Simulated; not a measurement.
# Pt_Th (−1) in a 80-atom cell of ThBr4 (I4_1/amd), part 2 of 2

How does the lattice of ThBr4 (I4_1/amd) respond to Pt_Th at charge −1, and which states lie at the filling edge? The model is a cell of 80 host atoms with 1 Th taken out and 1 Pt put in.

Plane-wave PAW DFT, PBEsol; relaxation and single points of a defect supercell at fixed charge in a uniform background.

So far: Starting point; Relaxing the atoms, PBEsol.

### 3. Levels and charges at this geometry

Level of this step: plane-wave PAW DFT, PBEsol; single point of a supercell at fixed charge in a uniform background; PAW set soft_1.

The energy is taken again at one point at (¼, ¼, ¼), on the same structure. This run also reports how far each state near the gap is spread, and the spin density at the nuclei.

The sampling is now one point at (¼, ¼, ¼).

Contents of qm1_M1.semi/input.yaml:

```yaml
crystal:
  checkpoint: "../qm1_M1.relax.run"
  host: checkpoint
total_charge: -1
basis:
  ecutwfc: 420
  xc_grid: 2
hamiltonian:
  xc: pbesol
  pseudopotentials: { kind: paw, paw: { folder: soft_1 }, xc_functional: pbe }
kpoints:
  mp_grid: { grid: [1, 1, 1], shift: [0.25, 0.25, 0.25] }
magnetization:
  spin_polarized: true
  initial_magnetization: 1
  spin_locking: { lock_magnetization: hard }
scf:
  occupations: { method: fermi_dirac, width: 0.01 }
  max_iter: 60
output:
  forces: true
  charged_corrections:
    epsilon: [4.85, 4.85, 4.38]
    static_epsilon: [12.45, 12.45, 7.43]
    defect_position: [0.5, 0.5, 0.5]
  eigenvalues: true
  eigenstates: { localisation: true }
  populations: true
  efg: {}
  write_density: true
  write_potential: true
  volumetric_format: npy
checkpoint:
  read: "../qm1_M1.relax.run"
  write: "../qm1_M1.semi.run"
  compress: false
  write_wavefunctions: false
  write_every: 100000
```

Launch:

```bash
$ dft run input.yaml --threads 4 --pin off --max-ram 17899MiB --backend cpu --events-out ev --progress --plain --runs-dir out
```

Numbers of over 12 decimals in the logs are rounded to 6 here.

The log of the run:

```text
[...]
crystal.checkpoint: the structure is that of <dir>, a `relax` run, at its step 17: its result, under pbesol at a charge of -1 e; 80 atoms read, 0 with a starting moment; crystal.structure_sha256 for this input is
Th: projections on atomic orbitals take those of the free atom [Xe 4f14 5d10] 5f0 6s2 6p6 6d2 7s2, of charge +0.00 (hamiltonian.pseudopotentials.projection_atoms); [...]
Pt, Th: output.efg is read without spin–orbit coupling, which moves field gradients at and beside such atoms by some per cent and up to a factor of two; PAW files take it under magnetization.noncollinear and magnetization.spin_orbit
[...]
Crystal: 80 atoms, lattice volume = 2517.505 Å³
Basis set: ecut = 420 eV, 49135 PW (Γ), exchange–correlation on 200×200×200 points (8 copies of the dense FFT grid, shifted against one another)
Bands: 404, of which v1, the nominal top of the filled ones, is band 324 counted from 1 (323 counted from 0)
Symmetry: 1 space group operations
[...]
k-points: 1
[...]
Stability of the state it starts from, as read at its close in the collinear treatment: not read negative (Ritz values of 1 − χ₀K, real part plus size of imaginary part, from 1.0 to 1.3, by its mixing steps under no symmetry); [...]
Starting moments: Σ|m| = 1 μB on 80 of 80 sites; this step starts from the density that it was given
[...]
iter 1 solved again at ethr=7.25e-7 eV; its pass at ethr=3.10e-3 eV (dr2=4.69e-3 eV) is discarded
[...]
SCF iter   7: F=-383569.148545 eV  HF=-383569.148545 eV  |F-HF|=1.51e-8  |Δ(HF+E_count)|=   3.31e-7  Δρ=4.90e-7 (↑4.78e-7 ↓4.90e-7)  dr2=5.28e-8  dr2_m=1.57e-10  M=1.000 μB ∫|m|=1.073 μB  ethr=1.55e-11  ⟨swp⟩=16.5  Hψ=5677  notcnv=0
SCF 1 converged in 7 iterations: F = -383569.148545 eV  dr2 = 5.28e-8
[...]
SCF converged after 7 iterations
[...]
Magnetization: 1.0000 μB (324.0000 up, 323.0000 down)
Absolute magnetization: 1.0667 μB (∫|ρ↑−ρ↓|, with the PAW one-centre terms)
[...]
Per-site moments (μB) at R_I (Å): [(0.000882297, 1.179599), (0.000239094, 1.171462), (0.000344662, 1.208312), [... 77 left out ...]
Free energy (F): -383569.148545 eV
[...]
Internal energy: -383569.148545 eV  (E = F + TS)
E sigma→0 (E₀):  -383569.148545 eV
Fermi energy:    5.143976 (↑ 5.600583, ↓ 4.956169) eV
[...]
--- Forces (eV/Å), atoms counted from 1 ---
  atom   1  Th     0.03647365     0.00429389     0.00903275
  atom   2  Th     0.00484576     0.00514469    -0.00472474
  [... 6 atoms left out ...]
  atom   9  Br     0.01260171    -0.07359303     0.01571546
  atom  10  Br    -0.02018208     0.00032283    -0.01932729
  [... 3 atoms left out ...]
  atom  14  Br    -0.01938649     0.00158914     0.00911233
  [... 33 atoms left out ...]
  atom  48  Br    -0.04741517    -0.00440689    -0.01171047
  [... 4 atoms left out ...]
  atom  53  Br     0.00968010     0.06640552     0.00588733
  [... 13 atoms left out ...]
  atom  67  Br    -0.00395457     0.01959551     0.00124131
  [... 4 atoms left out ...]
  atom  72  Pt    -0.01620830     0.00643843     0.03208697
  [... 2 atoms left out ...]
  atom  75  Br     0.06975742    -0.00271841    -0.00862397
  atom  76  Br     0.00130015    -0.03175511     0.00030133
  [... 4 atoms left out ...]
  max |Σ_I F_I| component: 3.07e-5 eV/Å
--- PAW observables at the nuclei: V_zz in 10²¹ V/m², potentials from the cell's mean, atoms counted from 1 ---
  atom   1  Th V_zz =   +17.102162   η = 0.0993   by run symmetry: allowed
            electrostatic potential = -20444.101488 V   contact ρ = 40617902.389687 e/Å³   contact ρ_s (e/Å³): all electrons -0.237757, valence -0.212371
  [... 14 lines on atoms farther from the defect left out ...]
  atom   9  Br V_zz =   +49.534399   η = 0.3303   by run symmetry: allowed
[...]
atom  10  Br V_zz =   +33.484902   η = 0.4962   by run symmetry: allowed
[...]
atom  14  Br V_zz =    +6.031378   η = 0.8759   by run symmetry: allowed
[...]
atom  48  Br V_zz =   +43.600006   η = 0.5685   by run symmetry: allowed
[...]
atom  53  Br V_zz =   +49.363397   η = 0.3300   by run symmetry: allowed
[...]
atom  67  Br V_zz =    +4.867884   η = 0.5527   by run symmetry: allowed
[...]
atom  72  Pt V_zz =    -6.959206   η = 0.9098   by run symmetry: allowed
[...]
atom  75  Br V_zz =   +46.464837   η = 0.5202   by run symmetry: allowed
[...]
atom  76  Br V_zz =    +4.871000   η = 0.4601   by run symmetry: allowed
[...]
F Makov-Payne    = n/a  (the rows are of the electrons' constant alone; dft place-levels tells what screens the charge)
[...]
--- Band table (eV) ---
[...]
--- Löwdin populations: 80 sites ---
  site symbol       q [e]    m [muB]
     0     Th     11.4948     0.0028
     1     Th     11.5039     0.0005
  [... 6 atoms left out ...]
     8     Br      7.1518     0.0073
     9     Br      7.0919     0.3035
  [... 3 atoms left out ...]
    13     Br      7.1412     0.0096
  [... 33 atoms left out ...]
    47     Br      7.0964     0.0910
  [... 4 atoms left out ...]
    52     Br      7.1498     0.0079
  [... 13 atoms left out ...]
    66     Br      7.1392     0.0179
  [... 4 atoms left out ...]
    71     Pt     17.4189     0.4393
  [... 2 atoms left out ...]
    74     Br      7.1529     0.0373
    75     Br      7.1402     0.0205
  [... 4 atoms left out ...]
  spilling = 0.003285 (of n_electrons = 647.000000)
```

It took 3.7 min on 4 threads of Arm Neoverse V2, shared host; peak memory 9 GiB; 15 min of CPU time.

Under PBEsol at one point at (¼, ¼, ¼) the largest force component on this structure is 0.07 eV/Å.

States next to the filling edge at the first k-point, on the run's own zero (eigenstates.tsv). The participation number counts the atoms that a state is spread over, of 80; bands count from 0.

```tsv
spin	band	energy (eV)	occupation	participation	largest share on	share
down	317	4.238	1.00	39.8	Pt72	0.07
down	318	4.290	1.00	29.7	Pt72	0.09
down	319	4.400	1.00	6.6	Br14	0.36
down	320	4.430	1.00	9.2	Pt72	0.24
down	321	4.499	1.00	8.2	Br67	0.19
down	322	4.521	1.00	13.7	Pt72	0.16
down	323	5.390	0.00	3.7	Pt72	0.43
down	324	6.396	0.00	5.3	Pt72	0.36
down	325	7.442	0.00	13.0	Th42	0.17
down	326	7.444	0.00	12.4	Th42	0.19
down	327	7.454	0.00	11.9	Th42	0.19
up	318	4.271	1.00	31.8	Br37	0.07
up	319	4.354	1.00	9.4	Br14	0.29
up	320	4.379	1.00	9.5	Pt72	0.23
up	321	4.471	1.00	10.2	Br67	0.17
up	322	4.485	1.00	13.6	Br67	0.13
up	323	4.897	1.00	5.2	Pt72	0.34
up	324	6.304	0.00	5.3	Pt72	0.36
up	325	7.441	0.00	13.4	Th42	0.16
up	326	7.443	0.00	12.0	Th42	0.19
up	327	7.454	0.00	11.9	Th42	0.19
up	328	7.468	0.00	17.3	Th12	0.12
```

Under PBEsol at one point at (¼, ¼, ¼), the highest filled state is spin up, spread over 5 of 80 atoms, and the lowest empty one, 0.49 eV above it, is spin down, spread over 4 of 80 atoms.

Löwdin populations of the atoms near the centre, and their excess over far atoms of the same element, which can also hold differences between inequivalent host sites (the log counts sites from 0):

```tsv
atom	distance from the centre (Å)	electrons	excess
Pt72	0.27	17.419	-
Br75	2.25	7.153	0.050
Br9	2.50	7.152	0.049
Br53	2.52	7.150	0.047
Br48	2.65	7.096	-0.007
Br10	2.96	7.092	-0.011
Br76	3.48	7.140	0.037
Br67	3.49	7.139	0.036
```

The largest moments in the atoms' spheres: Pt72 0.39, Br10 0.22, Br48 0.06, Br75 0.03, Br76 0.02, Br67 0.01 μB.

Isotropic hyperfine couplings from the contact spin densities (Fermi contact term with core polarisation, no dipolar part), the largest:

```tsv
atom	isotope	distance from the centre (Å)	contact spin density (e/Å³)	A (MHz)
Pt72	195Pt	0.27	8.78	1269.5
Br10	79Br	2.96	1.07	178.4
Br48	79Br	2.65	0.182	30.3
Br7	79Br	5.66	0.0939	15.6
Br53	79Br	2.52	0.0917	15.3
Br9	79Br	2.50	0.0879	14.6
Br16	79Br	5.65	0.0839	14.0
Br76	79Br	3.48	0.0534	8.9
Br67	79Br	3.49	0.0441	7.3
Br23	79Br	6.50	0.0346	5.8
```

Spin density in the ac plane at fractional y = 0.500, through the centre, with atoms of Br and Th and Pt within 0.45 Å of it.

Values in units of 1e-2 e/Å³, 13 rows by 16 columns, each cell a mean:
```
0.0 0.0 0.0 0.0 0.0 0.0 0.0 0.0 0.0 0.0 0.0 0.0 0.0 0.0 0.0 0.0
0.0 0.0 0.0 0.0 0.0 0.0 0.0 0.0 0.0 0.0 0.0 0.0 0.0 0.0 0.0 0.0
0.0 0.0 0.0 0.0 0.0 0.0 0.0 0.0 0.0 0.0 0.0 0.0 0.0 0.0 0.0 0.0
0.0 0.0 0.0 0.0 0.0 0.0 0.0 0.0 0.0 0.0 0.0 0.1 0.0 0.0 0.0 0.0
0.0 0.0 0.0 0.0 0.0 0.0 0.0 0.0 0.0 0.1 0.1 0.0 0.0 0.0 0.0 0.0
0.0 0.0 0.0 0.0 0.0 0.0 0.0 1.4 2.2 0.1 0.1 0.0 0.0 0.0 0.0 0.0
0.0 0.0 0.0 0.0 0.0 0.0 0.1 6.9 7.9 0.2 0.0 0.0 0.0 0.0 0.0 0.0
0.0 0.0 0.0 0.0 0.0 0.0 0.1 0.3 0.2 0.0 0.0 0.0 0.0 0.0 0.0 0.0
0.0 0.0 0.0 0.0 0.0 0.1 0.0 0.0 0.0 0.0 0.1 0.0 0.0 0.0 0.0 0.0
0.0 0.0 0.0 0.0 0.0 0.0 0.0 0.0 0.0 0.0 0.0 0.0 0.0 0.0 0.0 0.0
0.0 0.0 0.0 0.0 0.0 0.0 0.0 0.0 0.0 0.0 0.0 0.0 0.0 0.0 0.0 0.0
0.0 0.0 0.0 0.0 0.0 0.0 0.0 0.0 0.0 0.0 0.0 0.0 0.0 0.0 0.0 0.0
0.0 0.0 0.0 0.0 0.0 0.0 0.0 0.0 0.0 0.0 0.0 0.0 0.0 0.0 0.0 0.0
```
Columns run along a (14.9 Å), rows up along c (14.9 Å). Atoms in or near the plane, at fractional coordinates: Br at (0.13, 0.16), Br at (0.34, 0.35), Br at (0.11, 0.67), Br at (0.30, 0.87), Th at (0.00, 0.00), Th at (0.00, 0.50), Br at (0.62, 0.16), Br at (0.81, 0.35), Br at (0.62, 0.63), Br at (0.80, 0.84), Th at (0.50, 0.00), Pt at (0.49, 0.49).

Electrostatic potential energy in the ac plane at fractional y = 0.500, through the centre, with atoms of Br and Th and Pt within 0.45 Å of it. With pseudopotentials it is smooth inside the atoms' cores, unlike the true potential.

Ten even steps from '0' (-56 eV) to '9' (11 eV), each cell a mean:
```
014789999999999987400014799999999999997400
568999999999765788754578999999999998888754
899999999986100489988999999999999643589988
999999999985214799999999999999997201489999
999999999998788999999999999999998656899999
999999899999989999999999999999999999999999
999852368998888899999999999889999999999999
998400158988888899999999974357999888889999
998644689999888999999999720048999988668999
888889999999999999999998755689999987678998
224789999999999999986556899999999999899864
001689999999999999840003899999999999998510
014799999999999999720026999999999999987400
578999999999998778876789999999999988888754
999999999999962126899999999999998632478988
999999999999841147999999999999997201589999
999999999999877789999999999999998667899999
999999999999999999999999999999999999999999
999986557999989999999999987668999888999999
999851026899888888999999852037898888889999
999864468999998667899999853468999988767999
888888999999998778998888888999999998778998
224789999999999999864224789999999999999864
001689999999999998510001689999999999998510
```
Columns run along a (14.9 Å; values clipped at the 3rd and 97th percentile), rows up along c (14.9 Å). Atoms in or near the plane, at fractional coordinates: Br at (0.13, 0.16), Br at (0.34, 0.35), Br at (0.11, 0.67), Br at (0.30, 0.87), Th at (0.00, 0.00), Th at (0.00, 0.50), Br at (0.62, 0.16), Br at (0.81, 0.35), Br at (0.62, 0.63), Br at (0.80, 0.84), Th at (0.50, 0.00), Pt at (0.49, 0.49).

Valence density in the ac plane at fractional y = 0.500, through the centre, with atoms of Br and Th and Pt within 0.45 Å of it. It is the smooth field of the valence electrons, not physical close to the nuclei.

Values in e/Å³, 13 rows by 16 columns, each cell a mean:
```
0.9 0.2 0.1 0.0 0.2 0.5 0.4 1.1 0.9 0.2 0.1 0.0 0.1 0.2 0.3 1.1
0.1 0.1 0.1 0.1 0.8 0.9 0.4 0.1 0.1 0.1 0.1 0.1 0.6 1.0 0.4 0.1
0.0 0.1 0.1 0.1 0.5 0.4 0.1 0.0 0.0 0.0 0.0 0.1 0.6 0.6 0.1 0.0
0.1 0.6 0.9 0.3 0.2 0.3 0.1 0.0 0.0 0.1 0.4 0.2 0.1 0.1 0.1 0.0
0.2 0.9 0.7 0.2 0.2 0.4 0.2 0.0 0.1 0.8 1.0 0.4 0.1 0.5 0.6 0.1
0.9 0.4 0.1 0.0 0.1 0.1 0.1 0.4 1.2 0.6 0.3 0.1 0.1 0.4 0.4 0.5
1.2 0.4 0.1 0.0 0.0 0.0 0.2 3.7 5.6 0.4 0.0 0.0 0.0 0.1 0.2 1.2
0.4 0.1 0.1 0.0 0.1 0.6 0.7 0.6 0.5 0.1 0.1 0.0 0.3 0.7 0.4 0.5
0.0 0.0 0.0 0.0 0.3 1.0 0.6 0.1 0.0 0.1 0.0 0.1 0.8 0.9 0.3 0.1
0.0 0.1 0.3 0.2 0.1 0.2 0.1 0.0 0.0 0.1 0.2 0.2 0.2 0.2 0.1 0.0
0.1 0.6 1.0 0.5 0.1 0.3 0.4 0.1 0.1 0.6 1.1 0.5 0.1 0.3 0.3 0.1
0.2 0.5 0.5 0.1 0.1 0.5 0.7 0.2 0.2 0.5 0.5 0.1 0.1 0.6 0.6 0.2
1.2 0.4 0.1 0.0 0.0 0.1 0.2 1.0 1.2 0.4 0.1 0.0 0.0 0.1 0.2 0.9
```
Columns run along a (14.9 Å), rows up along c (14.9 Å). Atoms in or near the plane, at fractional coordinates: Br at (0.13, 0.16), Br at (0.34, 0.35), Br at (0.11, 0.67), Br at (0.30, 0.87), Th at (0.00, 0.00), Th at (0.00, 0.50), Br at (0.62, 0.16), Br at (0.81, 0.35), Br at (0.62, 0.63), Br at (0.80, 0.84), Th at (0.50, 0.00), Pt at (0.49, 0.49).

From the caveats of place-levels on the PBEsol run of this state at one point at (¼, ¼, ¼), each cut to its opening words:

- charge −1 (1 μB): how wide its charge is, is not read beside other atoms or cores, and a band state would take no correction
- charge −1 (1 μB): its alignment with the host at atomic sites is doubtful: the mean over the far sites moves by +0.0640 eV from their farther parts to their nearer, more than [...]
- charge −1 (1 μB): its displacements don't fall off away from the defect: farther atoms stand 0.056 Å off the host's places

### 4. Outcome

* charge: −1
* total moment: 1.00 μB, locked in the input
* energy gained in the first finished relaxation of this state as set up: 2.80 eV, from the randomly displaced start
* largest displacement from the ideal sites: 0.82 Å
* neighbours of Pt72: Br 2.47, Br 2.48, Br 2.49, Br 2.49, Br 2.72, Br 3.62, Br 3.65 Å
* correction by place-levels, image charge and alignment (PBEsol): 0.25 eV
* move of Pt72 off its site: 0.26 Å
* highest filled state at the first k-point: spin up, spread over 5 of 80 atoms
* lowest empty state at the first k-point: 0.49 eV above it, spin down, spread over 4 of 80 atoms
* largest moment in an atom's sphere: 0.39 μB on Pt72, 0.3 Å from the centre
* largest contact hyperfine coupling: 1269 MHz (195Pt, Pt72)

What this shows: At charge −1 the cell relaxes by 2.80 eV from its start (a figure that depends in part on that start) in its first finished relaxation; after the last one (PBEsol) atoms stand up to 0.82 Å from the ideal sites; at the first k-point the highest filled state is spread over 5 of 80 atoms and the lowest empty one lies 0.49 eV above it. place-levels (PBEsol) holds charge −1 at 1 μB, and puts (0/−1) at 0.98 eV and (−1/−2) at 1.13 eV above the valence top, with a gap of 2.91 eV. The energy fell by 2.798 eV from the randomly displaced start; against the sites as typed, Br14 ends farthest off, by 0.82 Å, once the mean shift is taken out. Keep in mind: one k-point off the zone centre stands for the whole zone; PBEsol makes the gap too small and tends to spread out bound carriers; spin–orbit coupling, which can matter with heavy atoms, is left out.

[Logs are printed without paths, hosts, clocks, repeated set-up lines and the standing remarks that a program may print on its own settings, such as how far it seeks lower states.]

[Hosts, paths, dates, database ids (printed as entryN), source tags and the programs' standing remarks are cut or masked in the printed files.]

[A defect's name tells the site on which it was built; relaxed atoms can leave that site.]

[For some hosts the program warned that the k-mesh of the response run may be too coarse for force constants and the static dielectric constant; such warnings are not shown here.]
